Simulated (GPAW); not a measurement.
# CdS (Hawleyite): convergence and level of theory in optics

Aim: to see which settings the spectrum of CdS (Hawleyite) depends on, and what each costs.

Main program and level: GPAW 26.7.0; DFT, LDA, plane-wave PAW (GPAW data sets), scalar-relativistic, RPA, optical limit.

### Step 1. The starting structure

Symmetry: F-43m, No. 216, cubic system. The conventional cell has a = 5.833 Å, b = 5.833 Å, c = 5.833 Å, α = 90.00°, β = 90.00°, γ = 90.00°. Cd has 4 S at 2.53 Å nearest. S has 4 Cd at 2.53 Å nearest. Farther neighbours and most contacts between anions are not listed.

As a file:

```
Cd S
1.0
     0.00000    2.91650    2.91650
     2.91650    0.00000    2.91650
     2.91650    2.91650    0.00000
Cd S
1 1
Direct
  0.00000 0.00000 0.00000
  0.75000 0.75000 0.75000
```

### Step 2. Ground state

The self-consistent density comes first; it also tells whether there is a gap, which decides the occupations and the need for a Drude term.

This step: DFT, LDA, plane-wave PAW (GPAW data sets), scalar-relativistic, ground state (GPAW 26.7.0).

Input file gs.py:

```python
from ase import Atoms
from ase.dft.bandgap import bandgap
from gpaw import GPAW, PW, FermiDirac

atoms = Atoms(['Cd', 'S'],
              cell=[[0.000000000000, 2.916500000000, 2.916500000000],
                    [2.916500000000, 0.000000000000, 2.916500000000],
                    [2.916500000000, 2.916500000000, 0.000000000000]],
              scaled_positions=[[0.000000000000, 0.000000000000, 0.000000000000],
                                [0.750000000000, 0.750000000000, 0.750000000000]],
              pbc=[True, True, True])
atoms.calc = GPAW(mode=PW(500), xc='LDA', kpts={'size': (7, 7, 7), 'gamma': True},
                  occupations=FermiDirac(0.05), maxiter=150, txt='gs.txt')
print('energy (eV)', atoms.get_potential_energy())
print('Fermi level (eV)', atoms.calc.get_fermi_level())
print('valence electrons', atoms.calc.get_number_of_electrons())
print('gap (eV)', bandgap(atoms.calc, output=None)[0])
print('direct gap (eV)', bandgap(atoms.calc, direct=True, output=None)[0])
atoms.calc.write('gs.gpw')
```

The run is started by

```console
> OMP_NUM_THREADS=1 python gs.py
```

Numbers of over 12 decimals in the logs are rounded to 6 here.

Output:

```text
__  _  _
 | _ |_)|_||  |
 |__||  | ||/\| - 26.7.0

Versions:
  Python: 3.12.14
  ASE:    3.29.0
  Numpy:  2.5.5
  Scipy:  1.18.1
  Libxc:  7.0.0

Input parameters:
  mode=PW(ecut=500.0),
  kpts=MonkhorstPack(size=(7, 7, 7), gamma=True),
  maxiter=150,
  occupations=Occupations(name='fermi-dirac', width=0.05, fixmagmom=False),
  xc=XC(name='LDA')

Diagonalizing LCAO Hamiltonian
Converting LCAO to pw mode

[...]
|          1 |        -4.402 |     2.000 |
|          2 |        -4.402 |     2.000 |
[...]
|         11 |         9.628 |     0.000 |
|         12 |         9.628 |     0.000 |

Gap: 0.847 eV
Transition (v -> c):
  (s=0, k=0, n=8, [0.00, 0.00, 0.00]) -> (s=0, k=0, n=9, [0.00, 0.00, 0.00])
No difference between direct/indirect transitions

--- standard output ---
energy (eV) -7.599107
Fermi level (eV) 3.783677
valence electrons 18.0
gap (eV) 0.846873
direct gap (eV) 0.846873
[key lines of the parts left out:]
Converged in 8 steps
Free energy:      -7.599108
dipole moment: (-16.572760, -16.572760, -16.572760)  # |e|*Ang
```

Run time: 7.5 s. Hardware: 1 thread of Arm Neoverse V1, shared host; peak memory 0.16 GiB.

Numbers from this step:

```
energy                 : -7.599 eV
Fermi energy           : 3.784 eV
gap on the k-mesh      : 0.8469 eV
direct gap on the mesh : 0.8469 eV
electrons              : 18
```

There is a gap, 0.85 eV on this mesh (points off the mesh can give less), so no carriers' term is needed.

### Step 3. Bands for the response

The response needs many more empty bands than the density does.

This step: DFT, LDA, plane-wave PAW (GPAW data sets), scalar-relativistic, bands at fixed density (GPAW 26.7.0).

Input file nscf.py:

```python
from ase.dft.bandgap import bandgap
from gpaw import GPAW, FermiDirac

calc = GPAW('gs.gpw').fixed_density(kpts={'size': (11, 11, 11), 'gamma': True}, nbands=41, convergence={'bands': 35},
                                    occupations=FermiDirac(0.001), txt='nscf.txt')
print('gap (eV)', bandgap(calc, output=None)[0])
print('direct gap (eV)', bandgap(calc, direct=True, output=None)[0])
print('top band over the Fermi level (eV)', min(calc.get_eigenvalues(kpt=k)[34] for k in range(len(calc.get_ibz_k_points()))) - calc.get_fermi_level())
calc.write('full.gpw', mode='all')
```

The run is started by

```console
> OMP_NUM_THREADS=1 python nscf.py
```

Output:

```text
Diagonalizing LCAO Hamiltonian
Converting LCAO to pw mode
convergence criteria:
- Maximum integral of absolute [eigenst]ate change: 4e-08 eV^2 / valence electron
maximum number of iterations: 150

SCF iterations
|iter     |      energy | eigst |  dens |
|iter:   1||             | +3.58 |       |
|iter:   2||             | +2.03 |       |
|iter:   3||             | +1.00 |       |
[...]
|iter:  14||             | -6.83 |       |
|iter:  15||             | -7.37 |       |
|iter:  16||             | -7.78c|       |
SCF steps: 16
  __  _  _
 | _ |_)|_||  |
 |__||  | ||/\| - 26.7.0

Versions:
  Python: 3.12.14
  ASE:    3.29.0
  Numpy:  2.5.5
  Scipy:  1.18.1
  Libxc:  7.0.0

Input parameters:
  mode=PW(ecut=500.0),
  convergence={'bands': 35},
  gpts=array([24, 24, 24]),
  kpts=MonkhorstPack(size=(11, 11, 11), gamma=True),
  maxiter=150,
  nbands=41,
  occupations=Occupations(name='fermi-dirac', width=0.001, fixmagmom=False),
  parallel={},
  xc=XC(name='LDA')

--- standard output ---
gap (eV) 0.846873
direct gap (eV) 0.846873
top band over the Fermi level (eV) 31.174387
```

Run time: 96 s. Hardware: 1 thread; peak memory 0.22 GiB.

### Step 4. Dielectric function, RPA

Local fields let the induced charge screen the field inside the cell, which as a rule lowers ε, most along directions where the density is uneven.

This step: DFT, LDA, plane-wave PAW (GPAW data sets), scalar-relativistic, RPA, optical limit (GPAW 26.7.0).

Input file df.py:

```python
from gpaw.response.df import DielectricFunction

df = DielectricFunction('full.gpw', frequencies={'type': 'nonlinear', 'domega0': 0.03, 'omega2': 8},
                        ecut=50,
                        eta=0.2,
                        nbands=35,
                        txt='df.txt')
for direction in ['x']:
    df.get_dielectric_function(xc='RPA', direction=direction, filename=f'df_{direction}.csv')
```

The run is started by

```console
> OMP_NUM_THREADS=1 python df.py
```

Output:

```text
Using integrator: PointIntegrator
NonLinearFrequencyDescriptor(from 0.000 to 49.084 eV, 463 points)
Nonperiodic BCs:  [False False False]
Using integrator: PointIntegrator
NonLinearFrequencyDescriptor(from 0.000 to 49.084 eV, 463 points)
Nonperiodic BCs:  [False False False]

Calculating chi0 body with:
    Ground state adapter containing:
    Number of spins: 1
    Number of kpoints: 1331
    Number of irreducible kpoints: 56
    Number of completely occupied states: 9
    Number of partially occupied states: 9

    Linear response parametrization:
    q_c: [0.0, 0.0, 0.0]
[...]
Calculating chi0 optical extensions with:
    Ground state adapter containing:
    Number of spins: 1
    Number of kpoints: 1331
    Number of irreducible kpoints: 56
    Number of completely occupied states: 9
    Number of partially occupied states: 9

    Linear response parametrization:
    Number of frequency points: 463
    Planewave cutoff: 50.0
    Number of bands: 35
    Number of planewaves: 51
    Broadening (eta): 0.2
Integrating chi0 head and wings.

Symmetries of q_c:
    Direct symmetries (Uq -> q): 24
    Indirect symmetries (TUq -> q): 24
In total 48 allowed symmetries.

56 groups of equivalent kpoints. 95.792637% reduction.

Integral kind: spectral function wings
```

It took 11 s on 1 thread; peak memory 0.3 GiB.

Read-outs, printed or worked out from the files:

| Item | Value |
| --- | --- |
| electronic dielectric constant ε∞, mean over x, y and z (by symmetry where fewer were run) | 6.747 |

The Im ε, E ∥ x has structure finer than the step of the table below, so its rows give means over 1 eV, whole bins alone (the curve runs from 0 to 19.9 eV). Peaks (eV: height): 4.0: 5.32, 5.5: 6.74.

Sum at mesh points, not converged in k; values under the direct gap are tails of Lorentzian lines. Im ε, E ∥ x against photon energy; means over each step:

| photon energy (eV) | Im ε, E ∥ x |
| --- | --- |
| 1 | 1.11 |
| 2 | 1.96 |
| 3 | 3.15 |
| 4 | 4.55 |
| 5 | 4.95 |
| 6 | 5.83 |
| 7 | 4.90 |
| 8 | 4.62 |
| 9 | 2.66 |
| 10 | 1.69 |
| 11 | 1.47 |
| 12 | 1.24 |
| 13 | 0.978 |
| 14 | 0.944 |
| 15 | 0.709 |
| 16 | 0.553 |
| 17 | 0.547 |
| 18 | 0.502 |
| 19 | 0.460 |

### Step 5. ALDA kernel

The adiabatic LDA kernel adds short-range exchange and correlation to the response; in crystals it binds no excitons.

This step: DFT, LDA, plane-wave PAW (GPAW data sets), scalar-relativistic, linear-response TDDFT with the ALDA kernel, optical limit (GPAW 26.7.0).

Edit df.py of step 4 so:

```diff
@@ -8,2 +8,2 @@
 for direction in ['x']:
-    df.get_dielectric_function(xc='RPA', direction=direction, filename=f'df_{direction}.csv')
+    df.get_dielectric_function(xc='ALDA', direction=direction, filename=f'df_{direction}.csv')
```

The run is started by

```console
> OMP_NUM_THREADS=1 python df.py
```

Output:

```text
Using integrator: PointIntegrator
NonLinearFrequencyDescriptor(from 0.000 to 49.084 eV, 463 points)
Nonperiodic BCs:  [False False False]
Using integrator: PointIntegrator
NonLinearFrequencyDescriptor(from 0.000 to 49.084 eV, 463 points)
Nonperiodic BCs:  [False False False]

Calculating chi0 body with:
    Ground state adapter containing:
    Number of spins: 1
    Number of kpoints: 1331
    Number of irreducible kpoints: 56
    Number of completely occupied states: 9
    Number of partially occupied states: 9

    Linear response parametrization:
    q_c: [0.0, 0.0, 0.0]
[...]
Calculating chi0 optical extensions with:
    Ground state adapter containing:
    Number of spins: 1
    Number of kpoints: 1331
    Number of irreducible kpoints: 56
    Number of completely occupied states: 9
    Number of partially occupied states: 9

    Linear response parametrization:
    Number of frequency points: 463
    Planewave cutoff: 50.0
    Number of bands: 35
    Number of planewaves: 51
    Broadening (eta): 0.2
Integrating chi0 head and wings.

Symmetries of q_c:
    Direct symmetries (Uq -> q): 24
    Indirect symmetries (TUq -> q): 24
In total 48 allowed symmetries.

56 groups of equivalent kpoints. 95.792637% reduction.

Integral kind: spectral function wings
```

Run time: 12 s. Hardware: 1 thread; peak memory 0.59 GiB.

Read-outs, printed or worked out from the files:

- electronic dielectric constant ε∞, mean over x, y and z (by symmetry where fewer were run): 7.048

The Im ε has structure finer than the step of the table below, so its rows give means over 1 eV, whole bins alone (the curve runs from 0 to 19.9 eV). Peaks (eV: height): base run 4.0: 5.32, 5.5: 6.74; ALDA kernel 3.9: 5.75, 5.5: 7.12.

The runs together. The Im ε by photon energy; means over each step:

```csv
photon energy (eV),base run,ALDA kernel
1,1.11,1.16
2,1.96,2.10
3,3.15,3.45
4,4.55,4.92
5,4.95,5.36
6,5.83,6.04
7,4.90,5.15
8,4.62,4.70
9,2.66,2.64
10,1.69,1.73
11,1.47,1.53
12,1.24,1.25
13,0.978,0.945
14,0.944,0.947
15,0.709,0.682
16,0.553,0.551
17,0.547,0.551
18,0.502,0.494
19,0.460,0.457
```

ε∞ goes from 6.75 to 7.05, at about the same cost with the bands' step included (this step alone took 12 s, against 11 s).

### Step 6. Bootstrap kernel with scissors of 1.5 eV

A long-range kernel whose strength is iterated with ε.

This step: DFT, LDA, plane-wave PAW (GPAW data sets), scalar-relativistic, linear-response TDDFT with the bootstrap kernel, optical limit (GPAW 26.7.0).

Edit df.py of step 5 so:

```diff
@@ -6,4 +6,5 @@
                         nbands=35,
+                        eshift=1.5,
                         txt='df.txt')
 for direction in ['x']:
-    df.get_dielectric_function(xc='ALDA', direction=direction, filename=f'df_{direction}.csv')
+    df.get_dielectric_function(xc='Bootstrap', direction=direction, filename=f'df_{direction}.csv')
```

The run is started by

```console
> OMP_NUM_THREADS=1 python df.py
```

Output:

```text
Using integrator: PointIntegrator
NonLinearFrequencyDescriptor(from 0.000 to 49.084 eV, 463 points)
Nonperiodic BCs:  [False False False]
Using integrator: PointIntegrator
NonLinearFrequencyDescriptor(from 0.000 to 49.084 eV, 463 points)
Nonperiodic BCs:  [False False False]

Calculating chi0 body with:
    Ground state adapter containing:
    Number of spins: 1
    Number of kpoints: 1331
    Number of irreducible kpoints: 56
    Number of completely occupied states: 9
    Number of partially occupied states: 9

    Linear response parametrization:
    q_c: [0.0, 0.0, 0.0]
[...]
Calculating chi0 optical extensions with:
    Ground state adapter containing:
    Number of spins: 1
    Number of kpoints: 1331
    Number of irreducible kpoints: 56
    Number of completely occupied states: 9
    Number of partially occupied states: 9

    Linear response parametrization:
    Number of frequency points: 463
    Planewave cutoff: 50.0
    Number of bands: 35
    Number of planewaves: 51
    Broadening (eta): 0.2
Integrating chi0 head and wings.

Symmetries of q_c:
    Direct symmetries (Uq -> q): 24
    Indirect symmetries (TUq -> q): 24
In total 48 allowed symmetries.

56 groups of equivalent kpoints. 95.792637% reduction.

Integral kind: spectral function wings
```

Elapsed: 11 s, on 1 thread; peak memory 0.3 GiB.

Read-outs, printed or worked out from the files:

| Item | Value |
| --- | --- |
| electronic dielectric constant ε∞, mean over x, y and z (by symmetry where fewer were run) | 5.878 |
| main peak of Im epsilon, first axis | 6.939 eV |

The Im ε has structure finer than the step of the table below, so its rows give means over 1 eV, whole bins alone (the curve runs from 0 to 19.9 eV). Peaks (eV: height): base run 4.0: 5.32, 5.5: 6.74; bootstrap kernel with scissors of 1.5 eV 5.4: 6.90, 6.9: 7.78.

The runs together. Im ε against photon energy; means over each step:

| photon energy (eV) | base run | bootstrap kernel with scissors of 1.5 eV |
| --- | --- | --- |
| 1 | 1.11 | 0.114 |
| 2 | 1.96 | 0.997 |
| 3 | 3.15 | 2.36 |
| 4 | 4.55 | 3.57 |
| 5 | 4.95 | 5.91 |
| 6 | 5.83 | 5.54 |
| 7 | 4.90 | 6.75 |
| 8 | 4.62 | 4.90 |
| 9 | 2.66 | 4.66 |
| 10 | 1.69 | 3.12 |
| 11 | 1.47 | 1.81 |
| 12 | 1.24 | 1.42 |
| 13 | 0.978 | 1.29 |
| 14 | 0.944 | 1.04 |
| 15 | 0.709 | 0.849 |
| 16 | 0.553 | 0.841 |
| 17 | 0.547 | 0.571 |
| 18 | 0.502 | 0.519 |
| 19 | 0.460 | 0.530 |

ε∞ goes from 6.75 to 5.88, at about the same cost with the bands' step included (this step alone took 11 s, against 11 s). Kernel and scissors change together here, so their effects are mixed.

### Step 7. Fewer bands

The geometry of step 4 again, with the band count changed.

How many empty bands does the window need?

This step: DFT, LDA, plane-wave PAW (GPAW data sets), scalar-relativistic, RPA, optical limit (GPAW 26.7.0).

Input file df.py:

```python
from gpaw.response.df import DielectricFunction

df = DielectricFunction('full.gpw', frequencies={'type': 'nonlinear', 'domega0': 0.03, 'omega2': 8},
                        ecut=50,
                        eta=0.2,
                        nbands=17,
                        txt='df.txt')
for direction in ['x']:
    df.get_dielectric_function(xc='RPA', direction=direction, filename=f'df_{direction}.csv')
```

The run is started by

```console
> OMP_NUM_THREADS=1 python df.py
```

Output:

```text
Using integrator: PointIntegrator
NonLinearFrequencyDescriptor(from 0.000 to 28.002 eV, 382 points)
Nonperiodic BCs:  [False False False]
Using integrator: PointIntegrator
NonLinearFrequencyDescriptor(from 0.000 to 28.002 eV, 382 points)
Nonperiodic BCs:  [False False False]

Calculating chi0 body with:
    Ground state adapter containing:
    Number of spins: 1
    Number of kpoints: 1331
    Number of irreducible kpoints: 56
    Number of completely occupied states: 9
    Number of partially occupied states: 9

    Linear response parametrization:
    q_c: [0.0, 0.0, 0.0]
[...]
Calculating chi0 optical extensions with:
    Ground state adapter containing:
    Number of spins: 1
    Number of kpoints: 1331
    Number of irreducible kpoints: 56
    Number of completely occupied states: 9
    Number of partially occupied states: 9

    Linear response parametrization:
    Number of frequency points: 382
    Planewave cutoff: 50.0
    Number of bands: 17
    Number of planewaves: 51
    Broadening (eta): 0.2
Integrating chi0 head and wings.

Symmetries of q_c:
    Direct symmetries (Uq -> q): 24
    Indirect symmetries (TUq -> q): 24
In total 48 allowed symmetries.

56 groups of equivalent kpoints. 95.792637% reduction.

Integral kind: spectral function wings
```

Wall time 5.8 s (1 thread); peak memory 0.28 GiB.

Numbers from this step:

| Quantity | Value |
| --- | --- |
| electronic dielectric constant ε∞, mean over x, y and z (by symmetry where fewer were run) | 6.660 |

The runs together. Table of Im ε by photon energy; read off at these points:

```csv
photon energy (eV),base run,fewer bands
0.00,0,0
0.50,0.378,0.378
1.00,1.09,1.09
1.50,2.08,2.08
2.00,1.77,1.76
2.50,2.53,2.52
3.00,2.74,2.73
3.50,4.51,4.49
4.00,5.28,5.27
4.50,4.17,4.14
5.00,4.26,4.22
5.50,6.71,6.58
6.00,6.15,5.94
6.50,4.58,4.35
7.00,4.94,4.66
7.44,5.16,4.91
7.50,5.14,4.91
8.00,4.86,4.71
8.50,3.52,3.61
9.00,2.57,2.65
9.50,2.00,2.09
10.00,1.60,1.65
10.50,1.55,1.61
11.00,1.46,1.51
11.50,1.43,-
12.00,1.16,-
12.50,1.15,-
13.00,0.982,-
13.50,0.845,-
14.00,0.989,-
14.50,0.936,-
15.00,0.683,-
15.50,0.593,-
16.00,0.535,-
16.50,0.543,-
17.00,0.543,-
17.50,0.549,-
18.00,0.497,-
18.50,0.481,-
19.00,0.442,-
19.50,0.469,-
```

ε∞ goes from 6.75 to 6.66, at about the same cost with the bands' step included (this step alone took 5.8 s, against 11 s).

The most distinct maxima of the Im ε (base run) lie at 3.98 and 5.51 eV, the highest at 5.51 eV. 

### Step 8. Runs side by side

Times include the step that made the bands; memory is that of the last step alone.

Times are for 1 thread of Arm Neoverse V1, shared host. The runs compared:

```csv
no.,run,"electronic dielectric constant ε∞, mean over x, y and z (by symmetry where fewer were run)",time,memory (GiB)
1,"dielectric function, RPA",6.747,1.8 min,0.3
2,ALDA kernel,7.048,1.8 min,0.59
3,bootstrap kernel with scissors of 1.5 eV,5.878,1.8 min,0.3
4,fewer bands,6.660,1.7 min,0.28
```

### Step 9. Results

- electronic dielectric constant ε∞, mean over x, y and z (by symmetry where fewer were run) (RPA): 6.75

ε∞ moves most in “bootstrap kernel with scissors of 1.5 eV” (-13 %), “ALDA kernel” (+4 %) and “fewer bands” (-1 %). On the mesh the gap is 0.85 eV and the least direct gap 0.85 eV. Across the runs of step 8 the electronic dielectric constant ε∞, mean over x, y and z (by symmetry where fewer were run) runs from 5.88 (bootstrap kernel with scissors of 1.5 eV) to 7.05 (ALDA kernel). In the base spectrum excitons and phonon-assisted transitions are missing; LDA gaps are as a rule too small, which pulls the onset down and ε∞ up. Long-range and bootstrap kernels model the attraction of electron and hole only roughly. In this version of GPAW the matrix elements of the optical limit are incomplete, which can lower ε − 1 by up to a tenth where first-row anions or d states rule, and shift it by more in d metals. In the base run the sum runs over mesh points 0.17 Å⁻¹ apart with no interpolation, so peaks are partly noise of the mesh; over so small a direct gap single mesh points weigh heavily, so ε∞, n and their changes from run to run can be far off.

[Machine, clock and banner lines and Python warnings are left out of the logs.]

[Logs are printed without paths, hosts, clocks, repeated set-up lines and the standing remarks that a program may print on its own settings, such as how far it seeks lower states.]

[Hosts, paths, dates, database ids (printed as entryN), source tags and the programs' standing remarks are cut or masked in the printed files.]
